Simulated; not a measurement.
# Magnetic state of EuCd2As2 from several starts

Aim: find out whether EuCd2As2 carries moments, and which collinear order costs least.

Program: an electronic-structure code. Level of theory: LDA with U = 6 eV on Eu f; plane-wave spin-polarised DFT, collinear, default PAW files, self-consistent single point. Results are calculated unless marked as measured.

Experimental background.

“EuCd2As2: a magnetic semiconductor” (2023, arxiv:2301.08014) reports for EuCd2As2, trigonal layered, by magnetometry (insulating and metallic Sn-flux crystals, 4 K): moment (saturated moment per Eu, field along c) about 7 μB [field-saturated moment, not the zero-field ordered moment].

## 1. Starting point

The structure is trigonal, space group P-3m1 (No. 164). Conventional cell: a = 4.470 Å, b = 4.470 Å, c = 7.278 Å, α = 90.00°, β = 90.00°, γ = 120.00°. Nearest to Eu lie 6 As at 3.13 Å. Cd has 4 As at 2.73 to 2.84 Å nearest. Nearest to As lie 4 Cd at 2.73 to 2.84 Å and 3 Eu at 3.13 Å. Farther neighbours are not listed.

## 2. Order 1, typed as ferro +

A self-consistent run from these starting moments shows which magnetic state they lead to.

All moments start parallel, the simplest order.

Contents of input.yaml:

```yaml
crystal:
  lattice:
    - [4.4703698436, 0.0, 0.0]
    - [-2.2351849218, 3.8714538489, 0.0]
    - [0.0, 0.0, 7.27756699]
  atoms:
    - { symbol: Eu, position: [0.0, 0.0, 0.0], spin: 7.0 }
    - { symbol: Cd, position: [0.66666667, 0.33333333, 0.3652425] }
    - { symbol: Cd, position: [0.33333333, 0.66666667, 0.6347575] }
    - { symbol: As, position: [0.66666667, 0.33333333, 0.75573795] }
    - { symbol: As, position: [0.33333333, 0.66666667, 0.24426205] }
magnetization:
  spin_polarized: true
kpoints:
  mp_grid: { grid: [12, 12, 6] }
hamiltonian:
  xc: lda
  hubbard: { sites: [{ species: Eu, l: f, u_eff: 6.0 }] }
scf:
  occupations: { method: fermi_dirac, width: 0.15 }
  lower_state_search: "off"
checkpoint:
  write: ground.run
  compress: false
  write_wavefunctions: false
  write_every: 100000
```

Command:

```bash
$ dft run input.yaml --threads 4 --pin off --max-ram 8192MiB --backend cpu --events-out ev --progress --plain --runs-dir out
```

Then come: order 2, typed as antiferro q=(0,1/2,0) +−; ranking. Settings of the main run: cutoff 420 eV, 12×12×6 k-mesh, Fermi-Dirac occupations, smearing width 0.15 eV, search for lower states off, start orbitals atoms.

Before running: what should come out for the largest site moment in that state and net moment a cell in that state?

The site moments add up to 6.84 μB, near the cell's 6.99 μB; the rest lies between the atoms. Of the runs that finished, the ferromagnetic state from the start «ferro +» lies lowest, with moments up to 6.90 μB, 1.8 meV a magnetic atom below the next, an antiferromagnetic state. The two lowest states lie so close that the mesh, the functional or spin–orbit coupling could swap them.

```
lowest state found                : ferromagnetic (started as ferro +)
largest site moment in that state : 6.90 μB
net moment a cell in that state   : 6.99 μB
next state                        : antiferromagnetic, 1.80 meV a magnetic atom higher
```

The moments on Eu change by no more than 1 % between the orders, so they keep their size.

Computed beside measured:

| quantity | measured | LDA with U = 6 eV on Eu f |
| --- | --- | --- |
| moment (net of the parallel state, a Eu) (μB) | 7 | 6.99 (-0.1 %) |

Measured values from arxiv:2301.08014 (2023).

How well it matches: The moment is off by -0.1 %. No cell relaxation is part of this session.

Wall times in the study that this comes from, which may hold more runs than are used here (SCF, LDA+U, spin-polarised, EuCd2As2, cutoff 420 eV), all on 4 threads of Arm Neoverse V2, shared host:

| atoms | k-mesh | wall time |
| --- | --- | --- |
| 5 | 12×12×6 | 47 s |
| 10 | 12×6×6 | 2.2 min |

[Logs and program files are shortened in this print: banners, set-up blocks, solver, clock and traceback lines can be left out without a mark of their own.]

[Logs are printed without paths, hosts, clocks, repeated set-up lines and the standing remarks that a program may print on its own settings, such as how far it seeks lower states.]

[Hosts, paths, dates, database ids (printed as entryN), source tags and the programs' standing remarks are cut or masked in the printed files.]

[Where a cell is said to come from a database of computed structures, the database is the Materials Project.]
